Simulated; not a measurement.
# The complex V_Zn-H2 in ZnO (P6_3mc) at charge +1, part 2 of 2

How does the lattice of ZnO (P6_3mc) respond to V_Zn-H2 at charge +1, and which states lie at the filling edge? The model is a cell of 72 host atoms with 1 Zn taken out and 2 H put in.

Plane-wave PAW DFT, r2SCAN; relaxation and single points of a defect supercell at fixed charge in a uniform background.

So far. Step 2 (Geometry, r2SCAN): Neighbours of the added atoms: H72: O42 0.97, H73 1.94, O39 2.40 Å; H73: O11 0.97, H72 1.94, O39 2.38 Å.

### 3. Single point on the relaxed structure

Level of this step: plane-wave PAW DFT, r2SCAN; single point of a charged defect supercell on the structure relaxed with r2SCAN; PAW set soft_1.

The relaxed structure is kept and the sampling changed to a 2×2×2 shifted mesh. This run also reports how far each state near the gap is spread, and the spin density at the nuclei.

The sampling is now a 2×2×2 shifted mesh.

qp1_M1.point/input.yaml

```yaml
crystal:
  checkpoint: "../qp1_M1.relax.run"
  host: checkpoint
total_charge: 1
basis:
  ecutwfc: 500
  xc_grid: 2
hamiltonian:
  xc: r2scan
  pseudopotentials: { kind: paw, paw: { folder: soft_1 } }
kpoints:
  mp_grid: { grid: [2, 2, 2], shift: [0.5, 0.5, 0.5] }
magnetization:
  spin_polarized: true
  initial_magnetization: 1
  spin_locking: { lock_magnetization: hard }
scf:
  occupations: { method: fermi_dirac, width: 0.01 }
  max_iter: 100
output:
  forces: true
  eigenvalues: true
  charged_corrections:
    epsilon: [5.3, 5.3, 5.34]
    static_epsilon: [10.07, 10.07, 10.93]
    defect_position: [0.444444, 0.555556, 0.500209]
  eigenstates: { localisation: true }
  populations: true
  efg: {}
checkpoint:
  read: "../qp1_M1.relax.run"
  write: "../qp1_M1.point.run"
  compress: false
  write_wavefunctions: false
  write_every: 100000
```

The run is started by

```bash
$ dft run input.yaml --threads 4 --pin off --max-ram 15073MiB --backend cpu --events-out ev --progress --plain --runs-dir out
```

Numbers of over 12 decimals in the logs are rounded to 6 here.

Output:

```text
[...]
crystal.checkpoint: the structure is that of <dir>, a `relax` run, at its step 6: its result, under r2scan at a charge of 1 e; 73 atoms read, 0 with a starting moment; crystal.structure_sha256 for this input is
[...]
Crystal: 73 atoms, lattice volume = 850.248 Å³
Basis set: ecut = 500 eV, 21561 PW (Γ), exchange–correlation on 144×144×160 points (8 copies of the dense FFT grid, shifted against one another)
Bands: 392, of which v1, the nominal top of the filled ones, is band 319 counted from 1 (318 counted from 0)
Symmetry: 1 space group operations
[...]
k-points: 4 of 8 (time reversal used)
[...]
Stability of the state it starts from, as read at its close in the collinear treatment: not read, because the mixer in use, unlike msr1, does not test its closes by its own steps (another_mixer); its run was given moments
Starting moments: Σ|m| = 1 μB on 73 of 73 sites; this step starts from the density that it was given
[...]
SCF iter  12: F=-136929.385760 eV  HF=-136929.385760 eV  |F-HF|=9.31e-9  |Δ(HF+E_count)|=   8.66e-8  Δρ=1.56e-6 (↑1.56e-6 ↓1.39e-6)  dr2=5.66e-8  dr2_τ=2.86e-10  dr2_m=3.06e-10  M=1.000 μB ∫|m|=1.226 μB  ethr=1.57e-11  ⟨swp⟩=6.0  Hψ=11795  notcnv=0
SCF 1 converged in 12 iterations: F = -136929.385760 eV  dr2 = 5.66e-8
[...]
this state was not tested for a lower state beside it, because the mixer in use, unlike msr1, does not test its closes by its own steps (another_mixer; see scf.mixing.algorithm and scf.lower_state_search)
SCF converged after 12 iterations
Magnetization: 1.0000 μB (319.0000 up, 318.0000 down)
Absolute magnetization: 1.2319 μB (∫|ρ↑−ρ↓|, with the PAW one-centre terms)
[...]
Per-site moments (μB) at R_I (Å): [(0.0055521, 0.811495), (0.00668336, 0.810173), (0.015264, 0.802763), [... 70 left out ...]
Free energy (F): -136929.385760 eV
[...]
Internal energy: -136929.381346 eV  (E = F + TS)
E sigma→0 (E₀):  -136929.383553 eV
Entropy (-TS):   -0.004415 eV (-0.060 meV/atom)
Fermi energy:    6.568360 (↑ 7.667515, ↓ 6.557746) eV
[...]
--- Forces (eV/Å), atoms counted from 1 ---
  atom   1  Zn     0.00214702     0.02568069    -0.00002455
  atom   2  Zn    -0.00978457     0.02679482     0.00670643
  [... 8 atoms left out ...]
  atom  11  O      0.00013580    -0.00615974     0.01483712
  [... 1 atom left out ...]
  atom  13  Zn     0.03751267     0.04973245     0.01378871
  [... 19 atoms left out ...]
  atom  33  Zn     0.02308113     0.00003181     0.07032333
  [... 1 atom left out ...]
  atom  35  O     -0.01580367    -0.01547406    -0.02062488
  [... 1 atom left out ...]
  atom  37  Zn    -0.03571028     0.02353957    -0.04502238
  [... 1 atom left out ...]
  atom  39  O     -0.00493990     0.04601727     0.04317580
  [... 2 atoms left out ...]
  atom  42  O     -0.00090641     0.01033964     0.01161025
  [... 1 atom left out ...]
  atom  44  Zn    -0.02295888    -0.07912447    -0.00013611
  [... 27 atoms left out ...]
  atom  72  H      0.01744488    -0.01196486    -0.00225290
  atom  73  H      0.01379328    -0.01281839    -0.00646096
  max |Σ_I F_I| component: 5.82e-3 eV/Å
--- PAW observables at the nuclei: V_zz in 10²¹ V/m², potentials from the cell's mean, atoms counted from 1 ---
  [... 20 lines on atoms farther from the defect left out ...]
  atom  11  O  V_zz =    +9.749982   η = 0.0187   by run symmetry: allowed
            electrostatic potential = -622.523122 V   contact ρ = 2154.502081 e/Å³   contact ρ_s (e/Å³): all electrons -0.007805, valence -0.002247
  [... 2 lines on atoms farther from the defect left out ...]
  atom  13  Zn V_zz =    -2.269751   η = 0.3819   by run symmetry: allowed
[...]
atom  33  Zn V_zz =    -2.151453   η = 0.4739   by run symmetry: allowed
[...]
atom  35  O  V_zz =    -2.862047   η = 0.1838   by run symmetry: allowed
[...]
atom  37  Zn V_zz =    -3.294024   η = 0.3768   by run symmetry: allowed
[...]
atom  39  O  V_zz =    -3.718257   η = 0.2255   by run symmetry: allowed
[...]
atom  42  O  V_zz =    +9.755191   η = 0.0194   by run symmetry: allowed
[...]
atom  44  Zn V_zz =    -2.287259   η = 0.3759   by run symmetry: allowed
[...]
atom  72  H  V_zz =    +3.944499   η = 0.0365   by run symmetry: allowed
[...]
atom  73  H  V_zz =    +3.933550   η = 0.0368   by run symmetry: allowed
[...]
F Makov-Payne    = n/a  (the rows are of the electrons' constant alone; dft place-levels tells what screens the charge)
[...]
--- Band table (eV; the first three rows and the last of 8) ---
[...]
[... further k-points left out ...]
--- Löwdin populations: 73 sites ---
  site symbol       q [e]    m [muB]
     0     Zn     10.5107     0.0027
     1     Zn     10.5108     0.0033
  [... 8 atoms left out ...]
    10      O      7.0296     0.0026
  [... 1 atom left out ...]
    12     Zn     10.5046     0.0073
  [... 19 atoms left out ...]
    32     Zn     10.5015     0.0088
  [... 1 atom left out ...]
    34      O      7.2412     0.1074
  [... 1 atom left out ...]
    36     Zn     10.5054     0.0077
  [... 1 atom left out ...]
    38      O      7.2434     0.0831
  [... 2 atoms left out ...]
    41      O      7.0296     0.0025
  [... 1 atom left out ...]
    43     Zn     10.5060     0.0069
  [... 27 atoms left out ...]
    71      H      0.6131    -0.0010
    72      H      0.6133    -0.0010
  spilling = 0.009063 (of n_electrons = 637.000000)
```

Wall time 7.5 min (4 threads of Arm Neoverse V2, shared host); peak memory 8.2 GiB.

Reading the cycles: dr2 is the Hartree energy of the density residual (eV), the measure of convergence; HF is the Harris–Foulkes estimate of the energy, which meets the free energy F at convergence.

Under r2SCAN at a 2×2×2 shifted mesh the largest force component on this structure is 0.09 eV/Å.

From eigenstates.tsv, first k-point; energies on the run's zero. The participation number counts the atoms that a state is spread over, of 73; bands count from 0.

| spin | band | energy (eV) | occupation | participation | largest share on | share |
| --- | --- | --- | --- | --- | --- | --- |
| down | 313 | 6.268 | 1.00 | 49.1 | O39 | 0.06 |
| down | 314 | 6.286 | 1.00 | 53.0 | O35 | 0.05 |
| down | 315 | 6.309 | 1.00 | 47.2 | O35 | 0.05 |
| down | 316 | 6.357 | 1.00 | 39.9 | O35 | 0.09 |
| down | 317 | 6.467 | 1.00 | 44.5 | O39 | 0.07 |
| down | 318 | 6.557 | 0.52 | 21.9 | O35 | 0.16 |
| down | 319 | 9.361 | 0.00 | 71.5 | O50 | 0.02 |
| down | 320 | 10.228 | 0.00 | 59.0 | O43 | 0.02 |
| down | 321 | 10.263 | 0.00 | 59.5 | Zn34 | 0.03 |
| down | 322 | 10.526 | 0.00 | 69.7 | O4 | 0.02 |
| down | 323 | 11.143 | 0.00 | 57.0 | O43 | 0.03 |
| up | 313 | 6.219 | 1.00 | 46.9 | O39 | 0.06 |
| up | 314 | 6.244 | 1.00 | 49.5 | O35 | 0.05 |
| up | 315 | 6.261 | 1.00 | 52.9 | O35 | 0.04 |
| up | 316 | 6.286 | 1.00 | 44.5 | O35 | 0.08 |
| up | 317 | 6.413 | 1.00 | 40.9 | O35 | 0.07 |
| up | 318 | 6.469 | 1.00 | 52.7 | O39 | 0.05 |
| up | 319 | 9.339 | 0.00 | 71.5 | O50 | 0.02 |
| up | 320 | 10.207 | 0.00 | 59.1 | O43 | 0.02 |
| up | 321 | 10.242 | 0.00 | 59.6 | Zn34 | 0.03 |
| up | 322 | 10.507 | 0.00 | 69.8 | O4 | 0.02 |
| up | 323 | 11.125 | 0.00 | 57.2 | O16 | 0.03 |

Löwdin populations of the atoms near the centre, and their excess over far atoms of the same element, which can also hold differences between inequivalent host sites (the log counts sites from 0):

| atom | distance from the centre (Å) | electrons | excess |
| --- | --- | --- | --- |
| H73 | 1.06 | 0.613 | - |
| H72 | 1.07 | 0.613 | - |
| O39 | 1.94 | 7.243 | -0.058 |
| O35 | 1.99 | 7.241 | -0.060 |
| O11 | 2.01 | 7.030 | -0.271 |
| O42 | 2.01 | 7.030 | -0.271 |
| Zn37 | 3.10 | 10.505 | -0.005 |
| Zn44 | 3.17 | 10.506 | -0.004 |

The largest moments in the atoms' spheres: O35 0.09, O39 0.07, O63 0.03, O32 0.03, O38 0.03, O59 0.03 μB.

Contact couplings A = (2/3) μ0 ge μB gN μN ρs / (2S h), for each element's most abundant magnetic isotope:

| atom | isotope | distance from the centre (Å) | contact spin density (e/Å³) | A (MHz) |
| --- | --- | --- | --- | --- |
| Zn33 | 67Zn | 3.18 | -0.296 | -12.3 |
| Zn37 | 67Zn | 3.10 | -0.265 | -11.0 |
| Zn61 | 67Zn | 3.19 | -0.246 | -10.2 |
| Zn30 | 67Zn | 3.18 | -0.243 | -10.1 |
| Zn13 | 67Zn | 3.17 | -0.240 | -10.0 |
| Zn44 | 67Zn | 3.17 | -0.235 | -9.7 |
| O35 | 17O | 1.99 | 0.103 | -9.2 |
| O39 | 17O | 1.94 | 0.0836 | -7.5 |
| Zn57 | 67Zn | 6.11 | -0.175 | -7.3 |
| Zn26 | 67Zn | 6.11 | -0.173 | -7.2 |

From the caveats of place-levels on the r2SCAN run of this state at a 2×2×2 shifted mesh, each cut to its opening words:

- charge +1 (1 μB): it parts from the run at its places by a charge that spreads by about 3.1 Å along one vector (1.8 Å or more is wide), by its potential at epsilon [5.3, 5.3, [...]
- charge +1 (1 μB): a band-filling correction moves a carrier to the host's band edge, which changes its energy by -0.181 eV
- charge +1 (1 μB): its displacements don't fall off away from the defect: farther atoms stand 0.013 Å off the host's places
- charge +1 (1 μB): its moments are held at its close (magnetization.spin_locking), by a field of 0.011 eV a Bohr magneton, and its energy and levels are of the state that this [...]
- charge +1 (1 μB): flagged: stability check not made

### 4. Results

| Property | Result |
| --- | --- |
| charge | +1 |
| total moment | 1.00 μB, locked in the input |
| energy gained in the first finished relaxation of this state as set up | 1.76 eV, from the start as set up |
| largest displacement from the places given at the start | 0.21 Å |
| atoms nearest to the centre | H 1.06, H 1.07, O 1.94, O 1.99, O 2.01, O 2.01 Å |
| states at the filling edge | filled in part |
| largest moment in an atom's sphere | 0.09 μB on O35 |

In words: At charge +1 the cell relaxes by 1.76 eV from its start (a figure that depends in part on that start) in its first finished relaxation; after the last one (r2SCAN) atoms stand up to 0.21 Å from the places given at the start. place-levels (r2SCAN) holds charge +1 at 1 μB, and puts (+1/0) at 0.00 eV (with band filling) above the valence top, with a gap of 1.23 eV. The energy fell by 1.760 eV from the randomly displaced start; against the sites as typed, H73 ends farthest off, by 0.21 Å, once the mean shift is taken out. Against a neutral run at the same places, place-levels reads the difference in charge as wide (3.13 Å where it is widest against the cell, wide from 1.81 Å); the carrier so read can be that of either run. Under r2SCAN at a 2×2×2 shifted mesh, some levels at the filling edge are filled in part, under a smearing of 0.01 eV. Under r2SCAN at a 2×2×2 shifted mesh, the place-levels run that reads this state adds a band-filling term of -0.18 eV, which it does where it finds carriers beyond a band edge of the host. Under r2SCAN the spin or a carrier reads as spread out; as far as it is, those hyperfine couplings shrink as the cell grows and aren't those of a centre alone. Limits: r2SCAN makes the gap too small and tends to spread out bound carriers.

[Logs are printed without paths, hosts, clocks, repeated set-up lines and the standing remarks that a program may print on its own settings, such as how far it seeks lower states.]

[Hosts, paths, dates, database ids (printed as entryN), source tags and the programs' standing remarks are cut or masked in the printed files.]

[A defect's name tells the site on which it was built; relaxed atoms can leave that site.]

[For some hosts the program warned that the k-mesh of the response run may be too coarse for force constants and the static dielectric constant; such warnings are not shown here.]
